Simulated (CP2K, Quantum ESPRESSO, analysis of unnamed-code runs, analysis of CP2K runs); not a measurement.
# AgCl (Fm-3m):Ag_i (8-fold void), a ladder of methods on one cell (CP2K), part 3 of 3

Question: at which Fermi levels does Ag_i (8-fold void) in AgCl (Fm-3m) change its charge, and how much of the answer depends on the basis and the functional? The model is a cell of 64 host atoms with 1 Ag put in.

CP2K 2026.2; CP2K Gaussian and plane waves DFT, PBEsol, SR-DZVP basis, GTH potentials; charged supercells in a uniform background, point-charge correction with alignment at far sites; energies and band edges count from a defect-free reference that was run again at each level.

So far. Step 3 (Relaxing each charge state): Against the host's sites the lattice moves most at charge +1 (0.45 Å); the smallest move among the states is 0.42 Å. Step 4 (Corrections and levels): So at this level: (+1/0) at 0.42 eV (0.69 without the correction) and (0/−1) at 0.60 eV (0.68 without the correction), in a gap of 0.65 eV.

## 5. CP2K, HSE06, UZH-DZVP, ADMM, Γ

Level of this step: CP2K Gaussian and plane waves DFT, HSE06, UZH-DZVP basis, GTH potentials, ADMM dz; single point of a defect supercell at fixed charge in a uniform background (CP2K).

PBEsol makes the gap too small and spreads bound carriers. HSE06 mixes in exact exchange, which the auxiliary density matrix method (ADMM) makes affordable here, with the basis and potentials made for hybrids (UZH-DZVP); a short PBE run supplies the starting orbitals and screens the integrals. The structures are kept, so only the electrons respond.

defect.inp reads:

```
&GLOBAL
  PROJECT defect
  RUN_TYPE ENERGY
  PRINT_LEVEL LOW
&END GLOBAL
&FORCE_EVAL
  METHOD QS
  &DFT
    BASIS_SET_FILE_NAME BASIS_MOLOPT_UZH
    BASIS_SET_FILE_NAME BASIS_ADMM_UZH
    POTENTIAL_FILE_NAME POTENTIAL_UZH
    CHARGE 1
    &AUXILIARY_DENSITY_MATRIX_METHOD
      ADMM_TYPE ADMM2
      EXCH_CORRECTION_FUNC PBEX
    &END AUXILIARY_DENSITY_MATRIX_METHOD
    WFN_RESTART_FILE_NAME start-RESTART.wfn
    &MGRID
      CUTOFF 500
      REL_CUTOFF 45
      NGRIDS 5
    &END MGRID
    &QS
      METHOD GPW
      MIN_PAIR_LIST_RADIUS -1
      EPS_DEFAULT 1.0E-10
    &END QS
    &SCF
      SCF_GUESS RESTART
      EPS_SCF 1.0E-6
      MAX_SCF 16
      &OT ON
        MINIMIZER DIIS
        PRECONDITIONER FULL_SINGLE_INVERSE
        ENERGY_GAP 0.001
      &END OT
      &OUTER_SCF ON
        EPS_SCF 1.0E-6
        MAX_SCF 12
      &END OUTER_SCF
    &END SCF
    &XC
      &XC_FUNCTIONAL
        &HYB_GGA_XC_HSE06
        &END HYB_GGA_XC_HSE06
      &END XC_FUNCTIONAL
      &HF
        FRACTION 0.25
        &SCREENING
          EPS_SCHWARZ 1.0E-6
          SCREEN_ON_INITIAL_P T
        &END SCREENING
        &MEMORY
          MAX_MEMORY 1265
        &END MEMORY
        &INTERACTION_POTENTIAL
          POTENTIAL_TYPE SHORTRANGE
          OMEGA 0.11
        &END INTERACTION_POTENTIAL
      &END HF
    &END XC
    &PRINT
      &MULLIKEN ON
        &EACH
          QS_SCF 0
          GEO_OPT 0
          CELL_OPT 0
          MD 0
        &END EACH
        ADD_LAST NUMERIC
      &END MULLIKEN
      &MO_CUBES ON
        NHOMO 8
        NLUMO 5
        WRITE_CUBE F
        &EACH
          QS_SCF 0
          GEO_OPT 0
          CELL_OPT 0
          MD 0
        &END EACH
        ADD_LAST NUMERIC
      &END MO_CUBES
      &E_DENSITY_CUBE ON
        STRIDE 2 2 2
        &EACH
          QS_SCF 0
          GEO_OPT 0
          CELL_OPT 0
          MD 0
        &END EACH
        ADD_LAST NUMERIC
      &END E_DENSITY_CUBE
      &V_HARTREE_CUBE ON
        STRIDE 2 2 2
        &EACH
          QS_SCF 0
          GEO_OPT 0
          CELL_OPT 0
          MD 0
        &END EACH
        ADD_LAST NUMERIC
      &END V_HARTREE_CUBE
    &END PRINT
  &END DFT
  &SUBSYS
    &CELL
      A 11.0906520000 0.0000000000 0.0000000000
      B 0.0000000000 11.0906520000 0.0000000000
      C 0.0000000000 0.0000000000 11.0906520000
      PERIODIC XYZ
    &END CELL
    &COORD
      Ag  0.0301550000 0.0050490000 -0.0072100000
      Ag  0.0403230000 2.7456080000 2.7565720000
[... 47 atom lines left out ...]
      Ag  5.2959130000 8.5517890000 3.0436810000
[... 2 atom lines left out ...]
      Cl  5.4472490000 5.4440000000 2.8611210000
      Cl  5.4462070000 8.3734440000 -0.1109580000
      Cl  8.4050790000 5.4703630000 -0.1118430000
      Cl  8.3873610000 8.4049560000 2.8740040000
[... 8 atom lines left out ...]
      Ag  6.9238430000 6.9175570000 1.3928390000
    &END COORD
    &KIND Ag
      BASIS_SET DZVP-MOLOPT-PBE0-GTH-q11
      POTENTIAL GTH-PBE0-q11
      BASIS_SET AUX_FIT admm-dz-q11
    &END KIND
    &KIND Cl
      BASIS_SET DZVP-MOLOPT-PBE0-GTH-q7
      POTENTIAL GTH-PBE0-q7
      BASIS_SET AUX_FIT admm-dz-q7
    &END KIND
    &PRINT
      &ATOMIC_COORDINATES ON
      &END ATOMIC_COORDINATES
      &CELL ON
      &END CELL
    &END PRINT
  &END SUBSYS
  &PRINT
    &FORCES ON
    &END FORCES
  &END PRINT
&END FORCE_EVAL
```

start.inp reads:

```
&GLOBAL
  PROJECT start
  RUN_TYPE ENERGY
  PRINT_LEVEL LOW
&END GLOBAL
&FORCE_EVAL
  METHOD QS
  &DFT
    BASIS_SET_FILE_NAME BASIS_MOLOPT_UZH
    BASIS_SET_FILE_NAME BASIS_ADMM_UZH
    POTENTIAL_FILE_NAME POTENTIAL_UZH
    CHARGE 1
    &MGRID
      CUTOFF 500
      REL_CUTOFF 45
      NGRIDS 5
    &END MGRID
    &QS
      METHOD GPW
      EPS_DEFAULT 1.0E-10
    &END QS
    &SCF
      SCF_GUESS ATOMIC
      EPS_SCF 1.0E-4
      MAX_SCF 16
      &OT ON
        MINIMIZER DIIS
        PRECONDITIONER FULL_ALL
        ENERGY_GAP 0.001
      &END OT
      &OUTER_SCF ON
        EPS_SCF 1.0E-4
        MAX_SCF 12
      &END OUTER_SCF
    &END SCF
    &XC
      &XC_FUNCTIONAL PBE
      &END XC_FUNCTIONAL
    &END XC
    &PRINT
      &MULLIKEN ON
        &EACH
          QS_SCF 0
          GEO_OPT 0
          CELL_OPT 0
          MD 0
        &END EACH
        ADD_LAST NUMERIC
      &END MULLIKEN
      &MO_CUBES ON
        NHOMO 8
        NLUMO 5
        WRITE_CUBE F
        &EACH
          QS_SCF 0
          GEO_OPT 0
          CELL_OPT 0
          MD 0
        &END EACH
        ADD_LAST NUMERIC
      &END MO_CUBES
    &END PRINT
  &END DFT
  &SUBSYS
    &CELL
      A 11.0906520000 0.0000000000 0.0000000000
      B 0.0000000000 11.0906520000 0.0000000000
      C 0.0000000000 0.0000000000 11.0906520000
      PERIODIC XYZ
    &END CELL
    &COORD
      Ag  0.0301550000 0.0050490000 -0.0072100000
      Ag  0.0403230000 2.7456080000 2.7565720000
[... 47 atom lines left out ...]
      Ag  5.2959130000 8.5517890000 3.0436810000
[... 2 atom lines left out ...]
      Cl  5.4472490000 5.4440000000 2.8611210000
      Cl  5.4462070000 8.3734440000 -0.1109580000
      Cl  8.4050790000 5.4703630000 -0.1118430000
      Cl  8.3873610000 8.4049560000 2.8740040000
[... 8 atom lines left out ...]
      Ag  6.9238430000 6.9175570000 1.3928390000
    &END COORD
    &KIND Ag
      BASIS_SET DZVP-MOLOPT-PBE0-GTH-q11
      POTENTIAL GTH-PBE0-q11
    &END KIND
    &KIND Cl
      BASIS_SET DZVP-MOLOPT-PBE0-GTH-q7
      POTENTIAL GTH-PBE0-q7
    &END KIND
    &PRINT
      &ATOMIC_COORDINATES ON
      &END ATOMIC_COORDINATES
      &CELL ON
      &END CELL
    &END PRINT
  &END SUBSYS
  &PRINT
    &FORCES ON
    &END FORCES
  &END PRINT
&END FORCE_EVAL
```

The run is started by

```console
> OMP_NUM_THREADS=1 cp2k.psmp -i start.inp -o start.out
> OMP_NUM_THREADS=1 cp2k.psmp -i defect.inp -o defect.out
```

Numbers of over 12 decimals in the logs are rounded to 6 here.

Log:

```text
CP2K| version string:                                       CP2K version 2026.2
 CP2K| Input file name                                                defect.inp

[...]
GLOBAL| Basis set file name                                    BASIS_MOLOPT_UZH
 GLOBAL| Potential file name                                       POTENTIAL_UZH
[...]
GLOBAL| Project name                                                     defect
 GLOBAL| Run type                                                         ENERGY
[...]
GLOBAL| Total number of message passing processes                             1
 GLOBAL| Number of threads for this process                                    1
[...]
CELL| Volume [angstrom^3]:                                          1364.178608
 CELL| Vector a [angstrom]:      11.091     0.000     0.000   |a| =    11.090652
 CELL| Vector b [angstrom]:       0.000    11.091     0.000   |b| =    11.090652
 CELL| Vector c [angstrom]:       0.000     0.000    11.091   |c| =    11.090652
 CELL| Angle (b,c), alpha [degree]:                                    90.000000
 CELL| Angle (a,c), beta  [degree]:                                    90.000000
 CELL| Angle (a,b), gamma [degree]:                                    90.000000
 CELL| Numerically orthorhombic:                                             YES
 CELL| Periodicity                                                           XYZ

[...]
TOTAL NUMBERS AND MAXIMUM NUMBERS

  Total number of            - Atomic kinds:                                   2
                             - Atoms:                                         65
                             - Shell sets:                                    65
[...]
Hartree-Fock Exchange energy:                               -48.312403

  Total energy:                                             -1720.101171

  outer SCF iter =    1 RMS gradient =   0.91E-06 energy =      -1720.1011713285
  outer SCF loop converged in   1 iterations or    9 steps

 The electron density is written in Cube    file format to the file:

 defect-ELECTRON_DENSITY-1_0.cube

 !-----------------------------------------------------------------------------!
                     Mulliken Population Analysis

 #  Atom  Element  Kind  Atomic population                           Net charge
       1     Ag       1         10.503099                              0.496901
       2     Ag       1         10.503331                              0.496669
       3     Ag       1         10.504579                              0.495421
[...]
64     Cl       2          7.463943                             -0.463943
      65     Ag       1         10.687951                              0.312049
 # Total charge                            586.000000                  1.000000

 !-----------------------------------------------------------------------------!

  Eigenvalues of the occupied subspace spin            1
 ---------------------------------------------
      -0.50462344     -0.49697274     -0.49674644     -0.49662723
      -0.49490386     -0.49429047     -0.49372473     -0.49084430
      -0.49068100     -0.49044472     -0.48887231     -0.48821423
[...]
0.10262751      0.10274853      0.10293436      0.10299353
       0.10303593
 Fermi Energy [eV] :    2.803750

  Using OT eigensolver for additional unoccupied orbitals spin            1
  Lowest Eigenvalues of the unoccupied subspace spin            1
 -----------------------------------------------------
 OT| Eigensolver reached convergence in 63 iterations
       0.17837270      0.24433071      0.24475959      0.24481516
       0.25111884

 HOMO - LUMO gap [eV] :    2.050018

 ENERGY| Total FORCE_EVAL ( QS ) energy [hartree]          -1720.101171
```

By state, in eV; the first energy still holds the atoms taken out or put in:

```
charge  moment (μB)  energy over the host, electrons at the valence top  point-charge term  potential shift at far sites  its spread  correction
     0            1                                           -1019.966              0.000                             -           -       0.000
    +1            0                                           -1022.097              0.146                         0.128       0.015       0.274
```

Against the first level the gap goes from 0.65 to 2.21 eV, and the level that moves most, (+1/0), from 0.42 to 1.86 eV; counted from the conduction bottom it moves by 0.13 eV, so it follows the conduction band more closely, by this count alone (no common zero is set between the two levels of method). At charge 0, 23 % of the majority spin lies within 4 Å of the centre, against 15 % for an even spread, which points to a carrier spread as in a band; the levels next to it are then no levels of a bound state.

## 6. Side by side

Gap and levels in eV, each above its own valence top:

```
               level of method   gap  (+1/0)  (0/−1)           runs
      CP2K, PBEsol, SR-DZVP, Γ  0.65    0.42    0.60    relaxations
CP2K, HSE06, UZH-DZVP, ADMM, Γ  2.21    1.86       -  single points
```

## 7. Outcome

```yaml
gap_of_the_host_cp2k_pbesol: 0.65 eV
gap_with_hse06: 2.21 eV
level_plus_1_over_0_cp2k_pbesol_sr_dzvp_gamma: 0.42 eV above the valence top, near a band edge before or after the correction
level_0_minus_1_cp2k_pbesol_sr_dzvp_gamma: 0.60 eV above the valence top, near a band edge before or after the correction
level_plus_1_over_0_cp2k_hse06_uzh_dzvp_admm_gamma: 1.86 eV above the valence top, near a band edge before or after the correction
```

In words: At the level trusted most (CP2K, HSE06, UZH-DZVP, ADMM, Γ) the charge changes at 1.86 eV (+1/0) above the valence top, in a gap of 2.21 eV. Without the point-charge correction (+1/0) would lie near a band edge or past it, so the depth rests on a correction that holds for a bound carrier alone. At charge 0, 23 % of the majority spin on the atoms lies within 4 Å of the centre, against 15 % for an even spread over the atoms of the kind that holds most of it, so that carrier is spread as in a band, and the levels next to it are no levels of a bound state. Charge −1 was not obtained at that level, so the range of the outermost state is not bounded on that side. HSE06, with its own basis and potentials, opens the gap by 1.56 eV, and the levels move by 1.43 eV against the valence top; a relaxation under the hybrid, not done here, would move them further. Missing from later rungs, so that levels that rest on them could not be compared there: charge −1 in CP2K, HSE06, UZH-DZVP, ADMM, Γ (time limit). CP2K warns that the screened exchange reaches further than half the cell and that total energies may suffer; neither this nor the small auxiliary basis was tested against a larger cell or plane waves, so the hybrid's gap and levels are rough. Only the charges −1, 0 and +1 were placed; others may be stable too. Limits: sampling at the zone centre alone can move energies of charged and open-shell states by tenths of an eV or more in cells of this size; where a gas molecule sets a chemical potential or the host's formation energy, its binding is uncorrected; spin–orbit coupling, which can matter with heavy atoms, is left out.

[Logs are printed without paths, hosts, clocks, repeated set-up lines and the standing remarks that a program may print on its own settings, such as how far it seeks lower states.]

[Hosts, paths, dates, database ids (printed as entryN), source tags and the programs' standing remarks are cut or masked in the printed files.]

[For some hosts the program warned that the k-mesh of the response run may be too coarse for force constants and the static dielectric constant; such warnings are not shown here.]

[Charge tables in the logs are Mulliken or Hirshfeld populations, whose sizes and signs can differ; where basis functions stand at a vacancy, SIESTA counts their charge against the missing atom's valence.]

[In relaxation paths of CP2K, step 0 can be the structure after the first move, since the trajectory file begins there, and the last row can be the final structure solved once more.]

[This study's Quantum ESPRESSO runs used version 7.5.]
